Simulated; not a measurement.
**LaSi2Pt2 (P4/nmm): electron–phonon coupling and resistivity**

Aim: how strongly do electrons couple to phonons in LaSi2Pt2 (P4/nmm), and what resistivity does that give?

Main program and level: unnamed code; DFT PBEsol, scalar-relativistic, plane waves, PAW; PAW set soft_1.

### 1. The starting structure

It takes space group P4/nmm (No. 129, tetragonal). The conventional cell has a = 4.306 Å, b = 4.306 Å, c = 9.869 Å, α = 90.00°, β = 90.00°, γ = 90.00°. Nearest to La lie 9 Si at 3.23 to 3.79 Å and 9 Pt at 3.28 to 3.60 Å. Si has 4 Pt at 2.46 Å and 4 Si at 3.04 Å and 4 La at 3.23 Å nearest. Nearest to Si lie 5 Pt at 2.48 to 2.50 Å and 5 La at 3.30 to 3.79 Å. Pt has 4 Si at 2.50 Å and 4 Pt at 3.04 Å and 4 La at 3.32 Å nearest. Pt has 5 Si at 2.46 to 2.48 Å and 5 La at 3.28 to 3.60 Å nearest. Farther neighbours are not listed.

### 2. Rough relaxation

Large forces or a large pressure at the start call for a first relaxation with loose thresholds.

Contents of input.yaml:

```yaml
crystal:
  lattice:
    - [4.30594118, 0.0, 0.0]
    - [0.0, 4.30594118, 0.0]
    - [0.0, 0.0, 9.86875227]
  atoms:
    - { symbol: La, position: [0.0, 0.5, 0.25605394] }
    - { symbol: La, position: [0.5, 0.0, 0.74394606] }
    - { symbol: Si, position: [0.0, 0.0, 0.5] }
    - { symbol: Si, position: [0.5, 0.5, 0.5] }
    - { symbol: Si, position: [0.0, 0.5, 0.8718446] }
    - { symbol: Si, position: [0.5, 0.0, 0.1281554] }
    - { symbol: Pt, position: [0.0, 0.0, 0.0] }
    - { symbol: Pt, position: [0.5, 0.5, 0.0] }
    - { symbol: Pt, position: [0.0, 0.5, 0.62045636] }
    - { symbol: Pt, position: [0.5, 0.0, 0.37954364] }
kpoints:
  mp_grid: { grid: [6, 6, 2] }
hamiltonian:
  xc: pbesol
  pseudopotentials: { kind: paw, paw: { folder: soft_1 }, xc_functional: pbe }
scf:
  occupations: { method: gaussian, width: 0.1 }
output:
  forces: true
  stress: true
  eigenvalues: true
relax:
  adjacent_minimum: "off"
  f_tol: 0.05
  max_steps: 80
  cell: { stress_tol: 0.5 }
```

Started as:

```
$ dft run input.yaml --threads 8 --pin off --max-ram 20480MiB --backend cpu --events-out ev --progress --plain --runs-dir out
```

Numbers of over 12 decimals in the logs are rounded to 6 here.

The log of the run:

```text
The last accepted step is kept in <dir> (removed where the run ends without a failure and the disk answers)
Engine: dft, aarch64-unknown-linux-gnu
Pseudopotentials: kind: paw
Pseudopotential: La, paw, valence charge 11, recommended cutoff 420 eV (normal), soft_1/La.paw
Pseudopotential: Si, paw, valence charge 4, recommended cutoff 420 eV (normal), soft_1/Si.paw
Pseudopotential: Pt, paw, valence charge 18, recommended cutoff 420 eV (normal), soft_1/Pt.paw
Functional definition: PBEsol
  exchange = pbesol_x
  correlation = pbesol_c
Crystal: 10 atoms, lattice volume = 182.978 Å³
Basis set: ecut = 420 eV, 3521 PW (Γ), exchange–correlation on 60×60×144 points (8 copies of the dense FFT grid, shifted against one another)
Bands: 66, of which v1, the nominal top of the filled ones, is band 55 counted from 1 (54 counted from 0)
Symmetry: 16 space group operations
Space group: P4/nmm (ITA 129), of the structure as read, at distance tolerance 5.7e-5 Å
k-points: 20 of 72
Non-local potential: La, projectors of the file, l = 0: 3, l = 1: 2, l = 2: 2, l = 3: 3
Non-local potential: Si, projectors of the file, l = 0: 2, l = 1: 2, l = 2: 1
Non-local potential: Pt, projectors of the file, l = 0: 3, l = 1: 2, l = 2: 2, l = 3: 1
PAW form: soft (Blöchl's): semilocal exchange-correlation on the pseudo side does not see the compensation charge
PAW frozen core: La, regenerated for the run's functional, and the local potential with it (the file was generated under x = pbe(κ = 0.804, μ = 0.219515), c = pbe(β = 0.066725))
PAW frozen core: Si, regenerated for the run's functional, and the local potential with it (the file was generated under x = pbe(κ = 0.804, μ = 0.219515), c = pbe(β = 0.066725))
PAW frozen core: Pt, regenerated for the run's functional, and the local potential with it (the file was generated under x = pbe(κ = 0.804, μ = 0.219515), c = pbe(β = 0.066725))
PAW one-centre angular grid: La, 590 points (default); XC on 64 Gauss nodes
PAW one-centre angular grid: Si, 110 points (default); XC on 64 Gauss nodes
PAW one-centre angular grid: Pt, 590 points (default); XC on 64 Gauss nodes
Initial density: superposition of atomic densities (chi_scale 0.1, normalization cell, long waves kept (reshape's long-wave potential 0.18 eV rms))
Initial wavefunctions: pseudopotential atomic-orbital guess
Functional: x = pbesol(κ = 0.804, μ = 0.123457), c = pbesol(β = 0.046)
SCF iter   1: F=—  HF=-64390.888254 eV  |F-HF|=—  |Δ(HF+E_count)|=         —  Δρ=3.97e-1  dr2=6.97e2  ethr=3.10e-3  ⟨swp⟩=5.8  Hψ=4570  notcnv=0
preconditioner: auto → Kerker (q_TF=auto, 2.506 Å⁻¹)  [metal: Δε(μ)=0.004 eV  Ē_g=5.755 eV  σ=0.100 eV  W_gap=0.03  n_scr=54 (ndim 8)  ℏωp=23.6 eV  f_vac=0.000  D(μ)=45.23/eV (n_scr^D=944)]
SCF iter   2: F=—  HF=-64368.698047 eV  |F-HF|=—  |Δ(HF+E_count)|=    2.22e1  Δρ=1.88e-1  dr2=1.31e2  ethr=3.10e-3  ⟨swp⟩=3.9  Hψ=3951  notcnv=0
SCF iter   3: F=—  HF=-64364.619743 eV  |F-HF|=—  |Δ(HF+E_count)|=    4.08e0  Δρ=9.35e-2  dr2=3.72e1  ethr=3.10e-3  ⟨swp⟩=3.9  Hψ=2665  notcnv=0  defer=2
SCF iter   4: F=—  HF=-64362.903518 eV  |F-HF|=—  |Δ(HF+E_count)|=    1.72e0  Δρ=4.07e-2  dr2=3.60e0  ethr=3.10e-3  ⟨swp⟩=5.8  Hψ=3843  notcnv=0
SCF iter   5: F=—  HF=-64362.332455 eV  |F-HF|=—  |Δ(HF+E_count)|=   5.71e-1  Δρ=2.05e-2  dr2=9.03e-1  ethr=3.10e-3  ⟨swp⟩=5.0  Hψ=2355  notcnv=0  defer=47
SCF iter   6: F=—  HF=-64362.085542 eV  |F-HF|=—  |Δ(HF+E_count)|=   2.47e-1  Δρ=7.92e-3  dr2=1.53e-1  ethr=8.21e-4  ⟨swp⟩=7.1  Hψ=3204  notcnv=0  defer=76
SCF iter   7: F=—  HF=-64362.045005 eV  |F-HF|=—  |Δ(HF+E_count)|=   4.05e-2  Δρ=3.64e-3  dr2=3.98e-2  ethr=1.39e-4  ⟨swp⟩=4.6  Hψ=2604  notcnv=0  defer=75
SCF iter   8: F=—  HF=-64362.033301 eV  |F-HF|=—  |Δ(HF+E_count)|=   1.17e-2  Δρ=1.22e-3  dr2=8.67e-3  ethr=3.61e-5  ⟨swp⟩=3.8  Hψ=2428  notcnv=0  defer=77
SCF iter   9: F=—  HF=-64362.031906 eV  |F-HF|=—  |Δ(HF+E_count)|=   1.39e-3  Δρ=4.00e-4  dr2=1.60e-3  ethr=7.88e-6  ⟨swp⟩=2.4  Hψ=2143  notcnv=0  defer=77
SCF iter  10: F=—  HF=-64362.031741 eV  |F-HF|=—  |Δ(HF+E_count)|=   1.65e-4  Δρ=1.98e-4  dr2=1.47e-4  ethr=1.45e-6  ⟨swp⟩=2.3  Hψ=2077  notcnv=0  defer=75
SCF iter  11: F=—  HF=-64362.031702 eV  |F-HF|=—  |Δ(HF+E_count)|=   3.93e-5  Δρ=7.43e-5  dr2=1.90e-5  ethr=1.33e-7  ⟨swp⟩=2.0  Hψ=2018  notcnv=0  defer=75
SCF iter  12: F=—  HF=-64362.031598 eV  |F-HF|=—  |Δ(HF+E_count)|=   1.04e-4  Δρ=1.16e-5  dr2=2.76e-7  ethr=1.73e-8  ⟨swp⟩=2.1  Hψ=2113  notcnv=0  defer=75
SCF iter  13: F=-64362.031598 eV  HF=-64362.031598 eV  |F-HF|=2.55e-9  |Δ(HF+E_count)|=   9.77e-8  Δρ=1.44e-6  dr2=5.36e-9  ethr=9.09e-11  ⟨swp⟩=16.0  Hψ=8476  notcnv=0
SCF 1 converged in 13 iterations: F = -64362.031598 eV  dr2 = 5.36e-9
  greatest PAW one-centre occupation: 1.000 electrons in one spin orbital (limit 2), on the Pt atom at site 9 (counted from 0), in its partial waves of l = 0
relax step   1: F+E_penalty+E_count = -64362.03159803 eV  Δ(F+E_penalty+E_count) = +0.000e0 eV  max|allowed force component| = 6.588e-2 eV/Å  Δτ_max = 0.0000 Å  P = -3.327 GPa  Ω = 182.978 Å³  (13 SCF iters, dr2 threshold 1.00e-7 eV, accepted)
Crystal: 10 atoms, lattice volume = 176.488 Å³
Basis set: ecut = 420 eV, 3433 PW (Γ), exchange–correlation on 60×60×144 points (8 copies of the dense FFT grid, shifted against one another)
Initial density: handed on by an earlier stage of this run
Initial wavefunctions: those handed on with the density
iter 1 solved again at ethr=2.28e-4 eV; its pass at ethr=3.10e-3 eV (dr2=2.51e-1 eV) is discarded
SCF iter   1: F=—  HF=-64362.102595 eV  |F-HF|=—  |Δ(HF+E_count)|=         —  Δρ=8.00e-3  dr2=2.61e-1  ethr=2.28e-4  ⟨swp⟩=1.1  Hψ=6408  notcnv=0
preconditioner: auto → Kerker (q_TF=auto, 2.522 Å⁻¹)  [metal: Δε(μ)=0.044 eV  Ē_g=8.166 eV  σ=0.100 eV  W_gap=0.24  n_scr=54 (ndim 8)  ℏωp=24.0 eV  f_vac=0.000  D(μ)=7.36/eV (n_scr^D=56)]
SCF iter   2: F=—  HF=-64362.065998 eV  |F-HF|=—  |Δ(HF+E_count)|=   3.66e-2  Δρ=3.20e-3  dr2=4.76e-2  ethr=2.28e-4  ⟨swp⟩=2.8  Hψ=1566  notcnv=0  defer=1
SCF iter   3: F=—  HF=-64362.058441 eV  |F-HF|=—  |Δ(HF+E_count)|=   7.56e-3  Δρ=9.22e-4  dr2=2.76e-3  ethr=4.33e-5  ⟨swp⟩=2.1  Hψ=1873  notcnv=0
SCF iter   4: F=—  HF=-64362.057796 eV  |F-HF|=—  |Δ(HF+E_count)|=   6.45e-4  Δρ=3.00e-4  dr2=2.84e-4  ethr=2.51e-6  ⟨swp⟩=2.0  Hψ=2109  notcnv=0
SCF iter   5: F=—  HF=-64362.057708 eV  |F-HF|=—  |Δ(HF+E_count)|=   8.83e-5  Δρ=7.69e-5  dr2=2.02e-5  ethr=2.58e-7  ⟨swp⟩=2.0  Hψ=2009  notcnv=0
SCF iter   6: F=—  HF=-64362.057705 eV  |F-HF|=—  |Δ(HF+E_count)|=   3.02e-6  Δρ=2.11e-5  dr2=1.82e-6  ethr=1.84e-8  ⟨swp⟩=2.0  Hψ=2271  notcnv=0
SCF iter   7: F=-64362.057704 eV  HF=-64362.057704 eV  |F-HF|=9.39e-8  |Δ(HF+E_count)|=   1.78e-7  Δρ=5.32e-6  dr2=1.32e-7  ethr=9.09e-10  ⟨swp⟩=10.9  Hψ=6288  notcnv=0
SCF 2 converged in 7 iterations: F = -64362.057704 eV  dr2 = 1.32e-7
relax step   2: F+E_penalty+E_count = -64362.05770426 eV  Δ(F+E_penalty+E_count) = -2.611e-2 eV  max|allowed force component| = 1.078e-1 eV/Å  Δτ_max = 0.0211 Å  P = +2.309 GPa  Ω = 176.488 Å³  energy of the carried Pulay correction = +1.237e-3 eV  (7 SCF iters, dr2 threshold 1.00e-6 eV, accepted)
Crystal: 10 atoms, lattice volume = 179.027 Å³
Basis set: ecut = 420 eV, 3481 PW (Γ), exchange–correlation on 60×60×144 points (8 copies of the dense FFT grid, shifted against one another)
iter 1 solved again at ethr=3.96e-5 eV; its pass at ethr=3.10e-3 eV (dr2=4.36e-2 eV) is discarded
SCF iter   1: F=—  HF=-64362.084601 eV  |F-HF|=—  |Δ(HF+E_count)|=         —  Δρ=2.84e-3  dr2=4.50e-2  ethr=3.96e-5  ⟨swp⟩=1.1  Hψ=6483  notcnv=0
preconditioner: auto → Kerker (q_TF=auto, 2.516 Å⁻¹)  [metal: Δε(μ)=0.048 eV  Ē_g=8.220 eV  σ=0.100 eV  W_gap=0.25  n_scr=54 (ndim 8)  ℏωp=23.9 eV  f_vac=0.000  D(μ)=5.67/eV (n_scr^D=38)]
SCF iter   2: F=—  HF=-64362.078146 eV  |F-HF|=—  |Δ(HF+E_count)|=   6.45e-3  Δρ=1.15e-3  dr2=1.47e-2  ethr=3.96e-5  ⟨swp⟩=2.5  Hψ=1914  notcnv=0
SCF iter   3: F=—  HF=-64362.076754 eV  |F-HF|=—  |Δ(HF+E_count)|=   1.39e-3  Δρ=5.54e-4  dr2=3.75e-3  ethr=1.33e-5  ⟨swp⟩=1.1  Hψ=1324  notcnv=0
SCF iter   4: F=—  HF=-64362.076214 eV  |F-HF|=—  |Δ(HF+E_count)|=   5.40e-4  Δρ=2.17e-4  dr2=3.76e-4  ethr=3.41e-6  ⟨swp⟩=2.9  Hψ=2117  notcnv=0
SCF iter   5: F=—  HF=-64362.076108 eV  |F-HF|=—  |Δ(HF+E_count)|=   1.06e-4  Δρ=9.54e-5  dr2=1.86e-5  ethr=3.42e-7  ⟨swp⟩=1.6  Hψ=1461  notcnv=0
SCF iter   6: F=—  HF=-64362.076105 eV  |F-HF|=—  |Δ(HF+E_count)|=   2.84e-6  Δρ=1.79e-5  dr2=1.75e-6  ethr=1.69e-8  ⟨swp⟩=2.0  Hψ=2340  notcnv=0
SCF iter   7: F=-64362.076105 eV  HF=-64362.076105 eV  |F-HF|=8.00e-8  |Δ(HF+E_count)|=   1.92e-7  Δρ=4.94e-6  dr2=1.00e-7  ethr=9.09e-10  ⟨swp⟩=9.9  Hψ=6181  notcnv=0
SCF 3 converged in 7 iterations: F = -64362.076105 eV  dr2 = 1.00e-7
relax step   3: F+E_penalty+E_count = -64362.07610484 eV  Δ(F+E_penalty+E_count) = -1.840e-2 eV  max|allowed force component| = 3.126e-2 eV/Å  Δτ_max = 0.0166 Å  P = -0.050 GPa  Ω = 179.027 Å³  energy of the carried Pulay correction = +7.479e-4 eV  (7 SCF iters, dr2 threshold 1.00e-6 eV, accepted)
Initial wavefunctions: pseudopotential atomic-orbital guess (no wavefunctions were taken with the density)
iter 1 solved again at ethr=1.53e-6 eV; its pass at ethr=3.10e-3 eV (dr2=1.68e-3 eV) is discarded
SCF iter   1: F=—  HF=-64362.075413 eV  |F-HF|=—  |Δ(HF+E_count)|=         —  Δρ=3.60e-5  dr2=4.54e-7  ethr=1.53e-6  ⟨swp⟩=3.0  Hψ=8757  notcnv=0
eigensolver tolerance schedule: the retry pair's looser diagonalisation over-reported the residual by 3697.53 of it (diagonalisation noise at an unbounded share of the residual, at the tolerance the schedule requests for it); recorded, not acted on — ethr = c·dr2/N_el stays at c = 1.0e-1
preconditioner: auto → Kerker (q_TF=auto, 2.516 Å⁻¹)  [metal: Δε(μ)=0.065 eV  Ē_g=8.182 eV  σ=0.100 eV  W_gap=0.34  n_scr=54 (ndim 8)  ℏωp=23.9 eV  f_vac=0.000  D(μ)=5.93/eV (n_scr^D=54)]
SCF iter   2: F=—  HF=-64362.075340 eV  |F-HF|=—  |Δ(HF+E_count)|=   7.28e-5  Δρ=1.89e-5  dr2=1.28e-7  ethr=4.13e-10  ⟨swp⟩=3.0  Hψ=3010  notcnv=0
SCF iter   3: F=-64362.075340 eV  HF=-64362.075340 eV  |F-HF|=6.40e-9  |Δ(HF+E_count)|=   4.19e-8  Δρ=1.54e-6  dr2=8.02e-9  ethr=9.09e-12  ⟨swp⟩=7.8  Hψ=7167  notcnv=0
SCF 4 converged in 3 iterations: F = -64362.075340 eV  dr2 = 8.02e-9
relax step   4: F+E_penalty+E_count = -64362.07534016 eV  Δ(F+E_penalty+E_count) = +7.647e-4 eV  max|allowed force component| = 3.137e-2 eV/Å  Δτ_max = 0.0000 Å  P = -0.046 GPa  Ω = 179.027 Å³  stress off target by 1.33e-1 GPa  SCF on the basis re-selected at this cell (its energy is not comparable with the rows above)  (3 SCF iters)
basis re-selected at this cell: Δ(F+E_penalty+E_count) = +7.647e-4 eV, ΔP = +0.003 GPa vs the last step (what re-selecting the basis moved, of the pressure what is left beyond the Pulay correction that the steps carried, after the strain that the cell walked since its last selection, with what the two solves' SCF thresholds leave and, on support functions, any second-order correction that the steps lacked; it is no m [...]
SCF converged after 3 iterations
Free energy (F): -64362.075340 eV
Harris-Foulkes:  -64362.075340 eV  (|F-HF|=6.40e-9)
Internal energy: -64362.045696 eV  (E = F + TS)
E sigma→0 (E₀):  -64362.060518 eV
Entropy (-TS):   -0.029644 eV (-2.964 meV/atom)
Fermi energy:    15.737731 eV
--- Per-component energies (eV) ---
  E_band       = -930.804192
  E_kinetic    = 2936.095916
  E_local      = -9666.201297  (includes V_loc(G=0)·N_el)
  E_nonlocal   = 1090.090011
  E_hartree    = 3863.645731
  E_xc         = -1442.619382
  E_vxc        = -1579.110429  (∫ρ·V_xc dr)
  E_paw        = -50032.792702  (= ΣΔE_a)
  E_vpaw       = -1438.971745  (= ΣTr[D̂ρ^β])
  E_aug_tail   = 0.004738  (compensation charges beyond the density's cutoff)
  E_ewald      = -11111.881151
  E_core_change = 1.612440  (= ΣΔE_core)
  E_smearing   = -0.029644  (= −TS)
  E_closure    = -0.000000  (closes the sum)
  Σ components = -64362.075340   (vs F -64362.075340, Δ=0.00e0)
--- Forces (eV/Å), atoms counted from 1 ---
  atom   1  La     0.00000000     0.00000000    -0.03136653
  atom   2  La     0.00000000     0.00000000     0.03136653
  atom   3  Si     0.00000000     0.00000000     0.00000000
  atom   4  Si     0.00000000     0.00000000    -0.00000000
  atom   5  Si     0.00000000     0.00000000    -0.02596755
  atom   6  Si     0.00000000     0.00000000     0.02596755
  atom   7  Pt     0.00000000     0.00000000    -0.00000000
  atom   8  Pt     0.00000000     0.00000000     0.00000000
  atom   9  Pt     0.00000000     0.00000000     0.00424393
  atom  10  Pt     0.00000000     0.00000000    -0.00424393
  max |Σ_I F_I| component: 5.55e-17 eV/Å
--- Stress (GPa, compression-positive) ---
       -0.002790       0.000000       0.000000
        0.000000      -0.002790       0.000000
        0.000000       0.000000      -0.133419
  P = ⅓ Tr σ = -0.0463 GPa (-0.463 kbar)
--- Band table (eV; the first three rows and the last of 20) ---
  k-point 0: bands = [... 51 lower, 14.8367, 14.8367, 16.0712, 16.4521, 16.7004, 17.3002, 17.3002, 17.5853, ... 7 higher]
  k-point 1: bands = [... 51 lower, 14.7126, 15.2409, 15.9578, 16.1920, 16.5314, 16.6503, 17.5554, 17.7480, ... 7 higher]
  k-point 2: bands = [... 51 lower, 14.7593, 15.5524, 15.5927, 16.8481, 16.8859, 16.8924, 17.1384, 17.5281, ... 7 higher]
  k-point 19: bands = [... 51 lower, 13.8139, 13.9920, 13.9920, 14.5334, 14.5334, 15.2303, 15.2303, 18.0902, ... 7 higher]
--- Relaxed structure (3 steps of the walk, 3 accepted, 1 SCFs on fresh bases) ---
  F+E_penalty+E_count = -64362.07534016 eV   max|allowed force component| = 3.137e-2 eV/Å   (the final SCF, on the basis selected at the relaxed cell)
  cell:  # Å, volume = 179.0274 Å³
    - [4.274621, 0, 0.0]
    - [0, 4.274621, 0.0]
    - [0.0, 0.0, 9.797701]
  atoms:
    - { symbol: La, position: [0, 0.5, 0.255595] }
    - { symbol: La, position: [0.5, 0, 0.744405] }
    - { symbol: Si, position: [0, 0, 0.500000] }
    - { symbol: Si, position: [0.5, 0.5, 0.500000] }
    - { symbol: Si, position: [0, 0.5, 0.870772] }
    - { symbol: Si, position: [0.5, 0, 0.129228] }
    - { symbol: Pt, position: [0, 0, 0] }
    - { symbol: Pt, position: [0.5, 0.5, 0] }
    - { symbol: Pt, position: [0, 0.5, 0.620574] }
    - { symbol: Pt, position: [0.5, 0, 0.379426] }
```

It took 13 s on 8 threads of Arm Neoverse V1, shared host; peak memory 0.94 GiB.

The steps of the relaxation:

```
step  energy less that of the first step (eV)  largest force component (eV/Å)  pressure (GPa)  volume (Å³)
   1                                   0.0000                          0.0659           -3.33       182.98
   2                                  -0.0261                          0.1078            2.31       176.49
   3                                  -0.0445                          0.0313           -0.05       179.03
  4*                                  -0.0437                          0.0314           -0.05       179.03
```

Relaxation steps marked * repeat the geometry before them on a plane-wave basis chosen anew for their cell, so energy and pressure can jump there.

Forces are held to the 16 operations that the run works with; a distortion that breaks them can't arise in this run.

```
conventional cell, symmetrised  before  after  change
                         a (Å)   4.306  4.275  -0.7 %
                         b (Å)   4.306  4.275  -0.7 %
                         c (Å)   9.869  9.798  -0.7 %
              volume (Å³/atom)   18.30  17.90  -2.2 %
```

The atoms that moved most (Å, as changes of fractional coordinates times the final cell):

```
atom     dx     dy      dz  length
 Si5  0.000  0.000  -0.011   0.011
 Si6  0.000  0.000   0.011   0.011
```

Final coordinates:

```cif
data_structure
_symmetry_space_group_name_H-M 'P 1'
_symmetry_Int_Tables_number 1
_cell_length_a 4.2746
_cell_length_b 4.2746
_cell_length_c 9.7977
_cell_angle_alpha 90.000
_cell_angle_beta 90.000
_cell_angle_gamma 90.000
_cell_volume 179.03
loop_
_atom_site_label
_atom_site_type_symbol
_atom_site_fract_x
_atom_site_fract_y
_atom_site_fract_z
_atom_site_occupancy
La1 La 0.00000 0.50000 0.25560 1
La2 La 0.50000 0.00000 0.74440 1
Si3 Si 0.00000 0.00000 0.50000 1
Si4 Si 0.50000 0.50000 0.50000 1
Si5 Si 0.00000 0.50000 0.87077 1
Si6 Si 0.50000 0.00000 0.12923 1
Pt7 Pt 0.00000 0.00000 0.00000 1
Pt8 Pt 0.50000 0.50000 0.00000 1
Pt9 Pt 0.00000 0.50000 0.62057 1
Pt10 Pt 0.50000 0.00000 0.37943 1
```

Numbers from this step:

- pressure: -0.04633 GPa
- volume per atom: 17.90 Å³/atom
- metallic on mesh: yes
- gap on the k-mesh: 0 eV

The largest force is now 0.031 eV/Å and the largest stress component 0.13 GPa.

[end of part 1 of 4]

[Logs are printed without paths, hosts, clocks, repeated set-up lines and the standing remarks that a program may print on its own settings, such as how far it seeks lower states.]

[Hosts, paths, dates, database ids (printed as entryN), source tags and the programs' standing remarks are cut or masked in the printed files.]
